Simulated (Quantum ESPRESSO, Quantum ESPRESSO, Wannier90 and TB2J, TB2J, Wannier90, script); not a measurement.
**CrTe2: a test of exchange couplings that could not be completed**

Aim: exchange couplings of CrTe2 from a Wannier model, and a test of them on the energies of other orders.

Calculated with Quantum ESPRESSO, Wannier90 and TB2J; PBE with U = 3.5 eV on Cr, plane waves, collinear spins.

### Step 1. The structure

The structure is trigonal, space group P-3m1 (No. 164). The conventional cell has a = 3.863 Å, b = 3.863 Å, c = 6.200 Å, α = 90.00°, β = 90.00°, γ = 120.00°. Cr has 6 Te at 2.71 Å nearest. Nearest to Te lie 3 Cr at 2.71 Å. Farther neighbours and most contacts between anions are not listed.

Structure file:

```cif
data_structure
_symmetry_space_group_name_H-M 'P 1'
_symmetry_Int_Tables_number 1
_cell_length_a 3.8633
_cell_length_b 3.8633
_cell_length_c 6.1996
_cell_angle_alpha 90.000
_cell_angle_beta 90.000
_cell_angle_gamma 120.000
_cell_volume 80.13
loop_
_atom_site_label
_atom_site_type_symbol
_atom_site_fract_x
_atom_site_fract_y
_atom_site_fract_z
_atom_site_occupancy
Cr1 Cr 0.00000 0.00000 0.50000 1
Te2 Te 0.33333 0.66667 0.25212 1
Te3 Te 0.66667 0.33333 0.74788 1
```

The cell is taken from the Materials Project. The cell comes from a database of computed structures and need not be a phase that has been made.

### Step 2. Collinear state

Isotropic couplings come from the two spin channels of a collinear state, so this run has no spin–orbit coupling. It also sets the energy scale for the windows.

Starting order: parallel moments.

File scf.in:

```
&control
  calculation = 'scf', prefix = 'w', outdir = './tmp', pseudo_dir = './pseudo'
/
&system
  ibrav = 0, nat = 3, ntyp = 2
  ecutwfc = 71
  occupations = 'smearing', smearing = 'fd', degauss = 0.003675
  nbnd = 31
  nspin = 2
  starting_magnetization(1) = 0.321
/
&electrons
  conv_thr = 1e-09, mixing_beta = 0.4, mixing_mode = 'plain', electron_maxstep = 100
/
CELL_PARAMETERS angstrom
 3.86325959 0.00000000 0.00000000
 -1.93162980 3.34568095 0.00000000
 0.00000000 0.00000000 6.19955321
ATOMIC_SPECIES
 Cr 1.0 Cr.upf
 Te 1.0 Te.upf
ATOMIC_POSITIONS crystal
 Cr 0.00000000 0.00000000 0.50000000
 Te 0.33333333 0.66666667 0.25212453
 Te 0.66666667 0.33333333 0.74787547
K_POINTS automatic
 5 5 3 0 0 0
HUBBARD ortho-atomic
 U Cr-3d 3.5
```

The run is started by

```sh
$ OMP_NUM_THREADS=1 mpirun -n 4 pw.x -nk 4 -in scf.in > scf.out
```

Numbers of over 12 decimals in the logs are rounded to 6 here.

What it wrote:

```text
[excerpt: banner, timings and solver notes left out]
Program PWSCF v.7.5 starts
     bravais-lattice index     =            0
     lattice parameter (alat)  =       7.3005  a.u.
     unit-cell volume          =     540.7486 (a.u.)^3
     number of atoms/cell      =            3
     number of atomic types    =            2
     number of electrons       =        46.00
     number of Kohn-Sham states=           31
     kinetic-energy cutoff     =      71.0000  Ry
     charge density cutoff     =     284.0000  Ry
     scf convergence threshold =      1.0E-09
     mixing beta               =       0.4000
     number of iterations used =            8  plain     mixing
     Exchange-correlation= PBE
                           (   1   4   3   4   0   0   0)
     Hubbard projectors: ortho-atomic
     Hubbard parameters of DFT+U (Dudarev formulation) in eV:
     U(Cr-3d) =  3.5000
     Internal variables: lda_plus_u =T, lda_plus_u_kind = 0
     Internal variables: orbital_resolved =F, hub_pot_fix =F, apply_U = F
     celldm(1)=   7.300503  celldm(2)=   0.000000  celldm(3)=   0.000000
     celldm(4)=   0.000000  celldm(5)=   0.000000  celldm(6)=   0.000000
     crystal axes: (cart. coord. in units of alat)
               a(1) = (   1.000000   0.000000   0.000000 )
               a(2) = (  -0.500000   0.866025   0.000000 )
               a(3) = (   0.000000   0.000000   1.604747 )
     reciprocal axes: (cart. coord. in units 2 pi/alat)
               b(1) = (  1.000000  0.577350 -0.000000 )
               b(2) = (  0.000000  1.154701  0.000000 )
               b(3) = (  0.000000 -0.000000  0.623151 )
     PseudoPot. # 1 for Cr read from file:
     ./pseudo/Cr.upf
     Pseudo is Norm-conserving + core correction, Zval = 14.0
     Generated using ONCVPSP code by D. R. Hamann
     PseudoPot. # 2 for Te read from file:
     ./pseudo/Te.upf
     Pseudo is Norm-conserving + core correction, Zval = 16.0
     Generated using ONCVPSP code by D. R. Hamann
     atomic species   valence    mass     pseudopotential
     Cr               14.00     1.00000     Cr( 1.00)
     Te               16.00     1.00000     Te( 1.00)
     Starting magnetic structure
     atomic species   magnetization
     Cr              0.321
     Te              0.000
     12 Sym. Ops., with inversion, found
[... cut ...]
   -26.4737 -26.4685 -26.4675 -26.4642 -26.4571 -26.4563  -0.6111  -0.2984
     5.7242   6.7965   7.3227   7.7074   8.3875   8.4442  13.4920  13.6379
    13.8186  14.2877  14.5941  15.2033  17.5242  18.1357  18.9470
          k = 0.2000 0.5774 0.2077 (  5456 PWs)   bands (ev):
   -58.8175 -30.2197 -30.1946 -30.1919 -26.4897 -26.4877 -26.4851 -26.4846
   -26.4720 -26.4689 -26.4682 -26.4662 -26.4564 -26.4559  -0.5217  -0.3573
     5.6251   6.1168   7.1525   7.8925   8.8173   9.2314  13.3848  13.8376
    14.0573  14.3021  14.6687  15.7877  16.8604  17.2423  17.7866
          k = 0.0000 0.2309-0.2077 (  5456 PWs)   bands (ev):
   -58.8180 -30.2188 -30.1905 -30.1890 -26.4898 -26.4894 -26.4891 -26.4865
   -26.4703 -26.4692 -26.4679 -26.4647 -26.4592 -26.4585  -1.7439  -0.8742
     6.5409   7.7700   8.4105   8.8574   9.8826  10.0562  13.2457  13.8394
    13.9965  14.0792  14.4746  15.5194  16.9803  17.6003  19.1991
          k = 0.0000 0.4619-0.2077 (  5484 PWs)   bands (ev):
   -58.8176 -30.2195 -30.1946 -30.1904 -26.4914 -26.4883 -26.4862 -26.4836
   -26.4718 -26.4692 -26.4677 -26.4654 -26.4571 -26.4564  -0.9094  -0.4278
     5.5159   6.1468   8.0367   8.6169   9.2584   9.6240  12.7976  13.6948
    13.8080  14.5606  14.6748  15.1507  15.2722  17.6044  18.2710
     the Fermi energy is     9.8686 ev
!    total energy              =    -597.33228713 Ry
     estimated scf accuracy    <          9.1E-10 Ry
     smearing contrib. (-TS)   =      -0.00066434 Ry
     internal energy E=F+TS    =    -597.33162279 Ry
     The total energy is F=E-TS. E is the sum of the following terms:
     one-electron contribution =    -305.33924795 Ry
     hartree contribution      =     169.35222727 Ry
     xc contribution           =    -125.14762131 Ry
     ewald contribution        =    -336.32326213 Ry
     Hubbard energy            =       0.12628132 Ry
     total magnetization       =     2.76 Bohr mag/cell
     absolute magnetization    =     4.63 Bohr mag/cell
     convergence has been achieved in  12 iterations
     XML data file, charge density, pseudopotentials, collected wavefunctions
     Called by init_run:
     Called by electrons:
     Called by c_bands:
     Called by *egterg:
     Called by h_psi:
                                        0.00s GPU  (     288 calls)
     General routines
     Parallel routines
     Hubbard U routines
=------------------------------------------------------------------------------=
   JOB DONE.
=------------------------------------------------------------------------------=
=------------------------------------------------------------------------------=
   JOB DONE.
=------------------------------------------------------------------------------=
```

It took 20 s on 4 MPI ranks of Arm Neoverse V1, shared host; 79 s of CPU time.

Numbers from this step:

- Fermi energy: 9.869 eV
- magnetization: 2.76 μB
- absolute magnetization: 4.63 μB

Spin moment in the sphere by atom:

```
atom  spin moment in the sphere (μB)
 Cr1                            3.39
 Te2                           -0.27
 Te3                           -0.27
```

The run ends ferromagnetic, in the typed pattern.

### Step 3. States on the Wannier mesh

This interface needs every point of a uniform mesh, without symmetry, and many empty states for the outer window.

File nscf.in:

```
&control
  calculation = 'nscf', prefix = 'w', outdir = './tmp', pseudo_dir = './pseudo', verbosity = 'low'
/
&system
  ibrav = 0, nat = 3, ntyp = 2
  ecutwfc = 71
  occupations = 'smearing', smearing = 'fd', degauss = 0.003675
  nbnd = 37
  nspin = 2
  starting_magnetization(1) = 0.321
  nosym = .true., noinv = .true.
/
&electrons
  conv_thr = 1e-09, mixing_beta = 0.4, mixing_mode = 'plain', electron_maxstep = 100, diago_full_acc = .true.
/
CELL_PARAMETERS angstrom
 3.86325959 0.00000000 0.00000000
 -1.93162980 3.34568095 0.00000000
 0.00000000 0.00000000 6.19955321
ATOMIC_SPECIES
 Cr 1.0 Cr.upf
 Te 1.0 Te.upf
ATOMIC_POSITIONS crystal
 Cr 0.00000000 0.00000000 0.50000000
 Te 0.33333333 0.66666667 0.25212453
 Te 0.66666667 0.33333333 0.74787547
K_POINTS crystal
48
 0.0000000000 0.0000000000 0.0000000000 0.02083333
 0.0000000000 0.0000000000 0.3333333333 0.02083333
 0.0000000000 0.0000000000 0.6666666667 0.02083333
 ... (the rest of the uniform mesh)
HUBBARD ortho-atomic
 U Cr-3d 3.5
```

The run is started by

```sh
$ OMP_NUM_THREADS=1 mpirun -n 4 pw.x -nk 4 -in nscf.in > nscf.out
```

What it wrote:

```text
[excerpt: banner, timings and solver notes left out]
[banner, memory and clock lines left out]
     bravais-lattice index     =            0
     lattice parameter (alat)  =       7.3005  a.u.
     unit-cell volume          =     540.7486 (a.u.)^3
     number of atoms/cell      =            3
     number of atomic types    =            2
     number of electrons       =        46.00
     number of Kohn-Sham states=           37
     kinetic-energy cutoff     =      71.0000  Ry
     charge density cutoff     =     284.0000  Ry
[...]
-58.8175 -30.2194 -30.1939 -30.1914 -26.4900 -26.4871 -26.4862 -26.4848
   -26.4716 -26.4692 -26.4680 -26.4663 -26.4568 -26.4563  -0.7354  -0.3672
     6.0269   6.1369   7.2885   7.9623   8.6073   9.3914  13.4704  13.7214
    14.0499  14.3942  14.5889  16.1003  16.6685  17.8176  18.1590  18.8602
    19.4098  20.4331  20.5986  23.2105  25.0961
     the Fermi energy is     9.8928 ev
     (compare with:     9.8686 eV, computed in scf)
     XML data file, pseudopotentials, collected wavefunctions
                                        0.00s GPU  (    1014 calls)
     Hubbard U routines
     Hubbard U routines
```

The job ended after 56 s (4 MPI ranks; 3.7 min of CPU time).

### Step 4. The interface to Wannier90, spin up

Overlaps and projections are written for Wannier90; the same call with spin_component = 'down' serves the other channel.

File pw2wan.in:

```
&inputpp
  outdir = './tmp', prefix = 'w', seedname = 'w_up'
  write_mmn = .true., write_amn = .true., spin_component = 'up'
/
```

The run is started by

```sh
$ OMP_NUM_THREADS=1 mpirun -n 4 pw2wannier90.x -in pw2wan.in > pw2wannier90_up.out
```

What it wrote:

```text
[excerpt: banner, timings and solver notes left out]
[banner, memory and clock lines left out]
     Reading nscf_save data
     ./tmp/w.save/
     IMPORTANT: XC functional enforced from input :
     Exchange-correlation= PBE
                           (   1   4   3   4   0   0   0)
     Any further DFT definition will be discarded
     Please, verify this is what you really want
     Reading collected, re-writing distributed wavefunctions
      Spin CASE ( up )
  Wannier mode is: standalone
  -----------------
  *** Reading nnkp
  -----------------
[...]
[... cut ...]
    0.500005    0.288672    1.200142  1  2  1    1.000000
    0.500005    0.288672    1.200142  1  3  1    1.000000
  Reading data about k-point neighbours
  All neighbours are found
  Opening pp-files
  *** Compute  A projections
  Number of local k points =       96
  AMN calculated
  ---------------
  *** Compute  M
  ---------------
  Number of local k points =       96
  MMN calculated
  *** Orbital terms are not computed
  *** SHC terms are not computed
  ----------------
  *** Write bands
  ----------------
  *** Plot info is not printed
  *** Parity info is not printed
  ------------
  *** Stop pp
  ------------
     Internal routines:
     Internal routines:
```

Wall time 13 s (4 MPI ranks); 53 s of CPU time.

### Step 5. Wannier90, spin up

The subspace is chosen for smoothness across the zone with the frozen states kept; with no localisation steps the functions are the projections of the trial orbitals on that subspace.

File w_up.win:

```
num_wann = 14
num_bands = 23
exclude_bands = 1-14
dis_win_max = 21.05
dis_froz_max = 11.87
dis_num_iter = 200
dis_conv_tol = 1e-7
dis_mix_ratio = 0.8
num_iter = 0
conv_tol = 1e-6
conv_window = 4
num_print_cycles = 50
guiding_centres = true
write_hr = true
write_xyz = true
begin projections
f=0.000000,0.000000,0.500000:s;d
f=0.333333,0.666667,0.252125:s;p
f=0.666667,0.333333,0.747875:s;p
end projections
begin unit_cell_cart
ang
 3.86325959 0.00000000 0.00000000
 -1.93162980 3.34568095 0.00000000
 0.00000000 0.00000000 6.19955321
end unit_cell_cart
begin atoms_frac
Cr 0.00000000 0.00000000 0.50000000
Te 0.33333333 0.66666667 0.25212453
Te 0.66666667 0.33333333 0.74787547
end atoms_frac
mp_grid = 4 4 3
begin kpoints
 0.0000000000 0.0000000000 0.0000000000
 0.0000000000 0.0000000000 0.3333333333
 0.0000000000 0.0000000000 0.6666666667
 ... (the rest of the uniform mesh)
end kpoints
```

The run is started by

```sh
$ OMP_NUM_THREADS=1 mpirun -n 4 wannier90.x w_up > wannier90_up.out
```

What it wrote:

```text
[excerpt: banners, tables of k-points and intermediate centres left out]
                                    SYSTEM
                                    ------
                              Lattice Vectors (Ang)
                    a_1     3.863260   0.000000   0.000000
                    a_2    -1.931630   3.345681   0.000000
                    a_3     0.000000   0.000000   6.199553
                   Unit Cell Volume:      80.13068  (Ang^3)
                        Reciprocal-Space Vectors (Ang^-1)
                    b_1     1.626395   0.938999  -0.000000
[...]
 All done: wannier90 exiting
```

Wannier90's subspace iteration was stopped at its cap, which is common practice; the check of the interpolation is the first test of the model.

Numbers from this step:

- gauge-invariant spread: 17.76 Å²
- diagonal spread: 0.06792 Å²
- off-diagonal spread: 8.414 Å²
- total spread: 26.24 Å²

Interpolated by postw90 (geninterp) along a path through the zone, the model misses the run's bands near the Fermi energy by 73 meV r.m.s. (257 meV at most).

### Step 6. Wannier90, spin down

w_dn.win is the same file as w_up.win; the overlaps are those of the other spin channel.

The run is started by

```sh
$ OMP_NUM_THREADS=1 mpirun -n 4 wannier90.x w_dn > wannier90_dn.out
```

What it wrote:

```text
[excerpt: banners, tables of k-points and intermediate centres left out]
                                    SYSTEM
                                    ------
                              Lattice Vectors (Ang)
                    a_1     3.863260   0.000000   0.000000
                    a_2    -1.931630   3.345681   0.000000
                    a_3     0.000000   0.000000   6.199553
                   Unit Cell Volume:      80.13068  (Ang^3)
                        Reciprocal-Space Vectors (Ang^-1)
                    b_1     1.626395   0.938999  -0.000000
[...]
 All done: wannier90 exiting
```

Wannier90's subspace iteration was stopped at its cap, which is common practice; the check of the interpolation is the first test of the model.

This step gave:

* gauge-invariant spread: 17.77 Å²
* diagonal spread: 0.1227 Å²
* off-diagonal spread: 8.667 Å²
* total spread: 26.56 Å²

Interpolated by postw90 (geninterp) along a path through the zone, the model misses the run's bands near the Fermi energy by 32 meV r.m.s. (176 meV at most).

### Step 7. Couplings by TB2J

The run is started by

```sh
$ OMP_NUM_THREADS=1 wann2J.py --posfile POSCAR --efermi 9.8686 --kmesh 7 7 5 --elements Cr --prefix_up w_up --prefix_down w_dn --emin -13.5 --nz 60 --rcut 8 --np 1 --output_path TB2J_results > tb2j.out
```

What it wrote:

```text
TB2J version 0.9.22
Copyright (C) 2018-2026  TB2J group.
This software is distributed with the 2-Clause BSD License, without any warranty. For more details, see the LICENSE file delivered with this software.
Reading atomic structure from file ./POSCAR.
Reading Wannier90 hamiltonian: spin up.
Reading Wannier90 hamiltonian: spin down.
Starting to calculate exchange.
Using CPU for calculation.
starting to prepare eigenvalues and eigenvectors for 245 k-points...
Finished preparing eigenvalues and eigenvectors.
starting to prepare eigenvalues and eigenvectors for 245 k-points...
Finished preparing eigenvalues and eigenvectors.
A gap is found at -12.901514, set emin to it.
Green's function Calculation started.
All calculation finished. The results are in TB2J_results directory.
```

The first shells as TB2J gives them (meV; mean, least and largest), not tested:

```
 pair  distance (Å)  pairs    mean   least  largest
Cr-Cr         3.863      6    9.24    9.00     9.37
Cr-Cr         6.200      2   0.506   0.506    0.506
Cr-Cr         6.691      6    1.42    1.23     1.54
Cr-Cr         7.305     12  -0.291  -0.319   -0.243
```

(Part 1 of 2 ends here.)

[Logs and program files are shortened in this print: banners, set-up blocks, solver, clock and traceback lines can be left out without a mark of their own.]

[Logs are printed without paths, hosts, clocks, repeated set-up lines and the standing remarks that a program may print on its own settings, such as how far it seeks lower states.]

[Hosts, paths, dates, database ids (printed as entryN), source tags and the programs' standing remarks are cut or masked in the printed files.]

[Where a cell is said to come from a database of computed structures, the database is the Materials Project.]

[Lattice constants of own cells that a recipe calls measured were typed without a cited source.]
